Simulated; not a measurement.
## Sb (honeycomb monolayer): the gap up the ladder of methods

Aim: the gap of Sb (honeycomb monolayer) at several levels of theory on one structure, with the time that each takes.

Method: density functionals, hybrids and G0W0, plane waves, PAW.

**The experiments to reproduce.**

- Gap 2.21 eV: optical gap from PL emission peak; photoluminescence, 355 nm excitation; monolayer (antimonene on antimony oxide after hydrogen reduction) (“Ultrathin high-κ antimony oxide single crystals”, 2020, pmc:7237679).

Most raw output is cut from this account.

### 1. Starting point

The cell holds 2 atoms: 2 Sb. Its edges and angles: a = 4.081 Å, b = 4.081 Å, c = 26.500 Å, α = 90.0°, β = 90.0°, γ = 120.0°. Vacuum lies along c.

The structure was relaxed with PBE-D3(BJ). The runs that relaxed it are not among those shown. Spin-orbit coupling is left out unless a step names it. The Coulomb interaction is cut off across the vacuum.

### 2. PBE on the 6×6×1 mesh

Levels along a band path, at the cheap level, show where the edges lie and whether the meshes to come will hold them.

This step: DFT, PBE, plane waves, PAW; PAW set soft_1.

File input.yaml:

```yaml
crystal:
  lattice:
    - [4.0806411415, 0.0, 0.0]
    - [-2.0403205707, 3.5339388922, 0.0]
    - [0.0, 0.0, 26.5]
  atoms:
    - { symbol: Sb, position: [0.3333333333, 0.6666666667, 0.5309915314] }
    - { symbol: Sb, position: [0.6666666667, 0.3333333333, 0.4690084686] }
  periodic: [true, true, false]
kpoints:
  mp_grid: { grid: [6, 6, 1] }
  band_path:
    path:
      - [0, 0, 0]
      - [0.5, 0, 0]
      - [0.3333333333333, 0.3333333333333, 0]
      - [0, 0, 0]
    npoints: 10
hamiltonian:
  xc: pbe
  pseudopotentials: { kind: paw, paw: { folder: soft_1 } }
scf:
  occupations: { method: fermi_dirac, width: 0.02 }
  n_extra_bands: 4
output:
  eigenvalues: true
  write_density: true
  write_potential: true
  elf: true
  volumetric_format: npy
```

On the command line:

```console
> dft run input.yaml --threads 4 --pin off --max-ram 17510MiB --backend cpu --events-out ev --progress --plain --runs-dir out
```

The job ended after 2.2 s (4 threads of Arm Neoverse V1, shared host; peak memory 0.54 GiB).

Numbers from this step:

- filled bands: 15
- gap: 1.207 eV
- valence top at: Γ
- conduction bottom at: k = (0.300, 0.000, 0.000)
- least direct gap: 1.650 eV
- cell height: 26.50 Å
- thickness between outer atoms: 1.643 Å
- ionisation potential (top face): 4.732 eV
- electron affinity (top face): 3.525 eV

The gap is indirect, with the least direct gap 0.44 eV higher.

### 3. PBE+SOC on the 6×6×1 mesh

Spin-orbit coupling can split or shift the edges; a non-collinear run measures by how much.

This step: DFT, PBE with spin-orbit coupling, plane waves, PAW; PAW set soft_1.

input.yaml, the sections that differ from step 2:

```yaml
kpoints:
  mp_grid: { grid: [6, 6, 1] }
  band_path:
    path:
      - [0.0, 0.0, 0.0]
      - [0.5, 0.0, 0.0]
      - [0.3333333333, 0.3333333333, 0.0]
      - [0.3, 0.0, 0.0]
    npoints: 1
hamiltonian:
  xc: pbe
  pseudopotentials: { kind: paw_fr, paw: { folder: soft_1 } }
scf:
  occupations: { method: fermi_dirac, width: 0.02 }
  n_extra_bands: 8
magnetization:
  noncollinear: true
  spin_orbit: true
# crystal, output: as in step 2
```

Elapsed: 8.8 s, on 4 threads; peak memory 1.3 GiB; 33 s of CPU time.

Numbers from this step:

```
gap                             : 0.9325 eV
valence top at                  : Γ
conduction bottom at            : k = (0.300, 0.000, 0.000)
least direct gap                : 1.313 eV
cell height                     : 26.50 Å
thickness between outer atoms   : 1.643 Å
ionisation potential (top face) : 4.458 eV
electron affinity (top face)    : 3.526 eV
```

The gap stands −0.27 eV against PBE.

### 4. HSE06 on the 3×3×1 mesh

The screened hybrid is the usual rung above semilocal functionals: a quarter of exact exchange, cut off beyond a few ångström.

This step: DFT, HSE06, plane waves, PAW; PAW set soft_1.

File input.yaml:

```yaml
crystal:
  lattice:
    - [4.0806411415, 0.0, 0.0]
    - [-2.0403205707, 3.5339388922, 0.0]
    - [0.0, 0.0, 26.5]
  atoms:
    - { symbol: Sb, position: [0.3333333333, 0.6666666667, 0.5309915314] }
    - { symbol: Sb, position: [0.6666666667, 0.3333333333, 0.4690084686] }
  periodic: [true, true, false]
kpoints:
  mp_grid: { grid: [3, 3, 1] }
  band_path:
    path:
      - [0.0, 0.0, 0.0]
      - [0.5, 0.0, 0.0]
      - [0.3333333333, 0.3333333333, 0.0]
      - [0.3, 0.0, 0.0]
    npoints: 1
hamiltonian:
  xc: hse06
  pseudopotentials: { kind: paw, paw: { folder: soft_1 } }
scf:
  occupations: { method: fixed }
  n_extra_bands: 4
output:
  eigenvalues: true
```

Elapsed: 20 s, on 4 threads; peak memory 0.83 GiB; 70 s of CPU time.

Numbers from this step:

```
gap                             : 1.790 eV
valence top at                  : Γ
conduction bottom at            : k = (0.300, 0.000, 0.000)
least direct gap                : 2.397 eV
ionisation potential (top face) : 4.990 eV
electron affinity (top face)    : 3.200 eV
```

The gap stands +0.58 eV against PBE.

### 5. G0W0@PBE, 3×3×1 mesh, 454 empty bands, screening to 65 eV, PAW set soft_1 files

G0W0 replaces the xc potential by the self-energy, built once from these orbitals. Only a window of levels is corrected, while the sums run over the empty bands that the input names. This step takes PAW set soft_1 files.

This step: G0W0 on PBE, plane waves, PAW; PAW set soft_1.

File input.yaml:

```yaml
crystal:
  lattice:
    - [4.0806411415, 0.0, 0.0]
    - [-2.0403205707, 3.5339388922, 0.0]
    - [0.0, 0.0, 26.5]
  atoms:
    - { symbol: Sb, position: [0.3333333333, 0.6666666667, 0.5309915314] }
    - { symbol: Sb, position: [0.6666666667, 0.3333333333, 0.4690084686] }
  periodic: [true, true, false]
kpoints:
  mp_grid: { grid: [3, 3, 1] }
hamiltonian:
  xc: pbe
  pseudopotentials: { kind: paw, paw: { folder: soft_1 } }
scf:
  occupations: { method: fixed }
  convergence: { dr2_threshold: 1.0e-10 }
gw:
  n_empty_bands: 454
  ecut_chi: 65.0
  qp_bands: [v2, c2]
  qp_kpoints: band_edges
  screening: { model: contour_deformation }
```

It took 29 s on 4 threads; peak memory 2.1 GiB.

Numbers from this step:

* bands summed: 469
* plane waves in the screening matrix: 461
* G0W0 gap on the mesh: 1.586 eV
* k of the valence top: 0, 0, 0
* k of the conduction bottom: 0, 0.3333, 0
* starting gap on the mesh: 1.193 eV
* least direct G0W0 gap on the computed points: 2.219 eV

The gap on the mesh goes from 1.19 eV to 1.59 eV, a correction of +0.39 eV. Between the two edge states, bare exchange in place of the xc potential would open the gap by 5.01 eV, and correlation takes back 4.62 eV.

### 6. Gap and cost by level

Times are wall times on 4 threads of Arm Neoverse V1, shared host, good to a factor of about two. G0W0 rows are gaps on the mesh, lowered by the amount that the mesh misses the start's edges, a rough step that assumes the same correction there, and left as they are where G0W0 moved an edge. Each GW time includes its own self-consistent start, and the row with a band path holds that path's cost.

| level | mesh | empty bands, cutoff | gap (eV) | least direct gap (eV) | time |
| --- | --- | --- | --- | --- | --- |
| PBE | 6×6×1 | - | 1.21 | 1.65 | 2.2 s |
| PBE+SOC | 6×6×1 | - | 0.93 | 1.31 | 8.8 s |
| HSE06 | 3×3×1 | - | 1.79 | 2.40 | 20 s |
| G0W0@PBE | 3×3×1 | 454, 65 eV | 1.59 | - | 29 s |

### 7. Outcome

```
PBE              : 1.21 eV
PBE+SOC          : 0.93 eV
HSE06            : 1.79 eV
G0W0@PBE         : 1.59 eV (469 bands)
how G0W0 is read : gap on the mesh, lowered by the amount that the mesh misses the start's edges, a rough step that assumes the same correction there
known limits     : not at the basis limit; coarse mesh for a sheet; no spin-orbit coupling
```

**Reading.** The lowest rung within 0.25 eV of G0W0@PBE is HSE06 (1.79 eV). Of the functionals, HSE06 lies nearest G0W0@PBE (+0.20 eV). Spin-orbit coupling changes the PBE gap by −0.27 eV; only rows marked SOC hold it. Against experiment, by G0W0@PBE: the direct gap of 2.22 eV lies +0.01 eV from the measured 2.21 eV (exciton, 2020). An exciton line or allowed optical edge lies below the quasiparticle gap by the binding energy; a forbidden edge can push the onset above it. The computed sheet is free-standing; a substrate or cover screens it further and lowers both gap and binding, while the exciton line moves little. The calculation has static nuclei and no excitons; a measured gap holds zero-point and thermal motion, which mostly lowers it. Bands and cutoff are finite, so the gap is not at the basis limit. The miss can reach some tenths of an eV and take either sign; the mesh is an error of its own. The mesh in the plane is coarse for a sheet; gap and any exciton binding can still move on denser ones.

[Paths, hosts, dates, memory and timing lines, banners, echoed tables and standing remarks are left out of the program output.]

[Logs are printed without paths, hosts, clocks, repeated set-up lines and the standing remarks that a program may print on its own settings, such as how far it seeks lower states.]

[Runs of the session that timed out or met a known fault of the program may be left out.]

[Cells called generated may have been cut or substituted from an entry of the Crystallography Open Database or the Materials Project.]

[Hosts, paths, dates, database ids (printed as entryN), source tags and the programs' standing remarks are cut or masked in the printed files.]
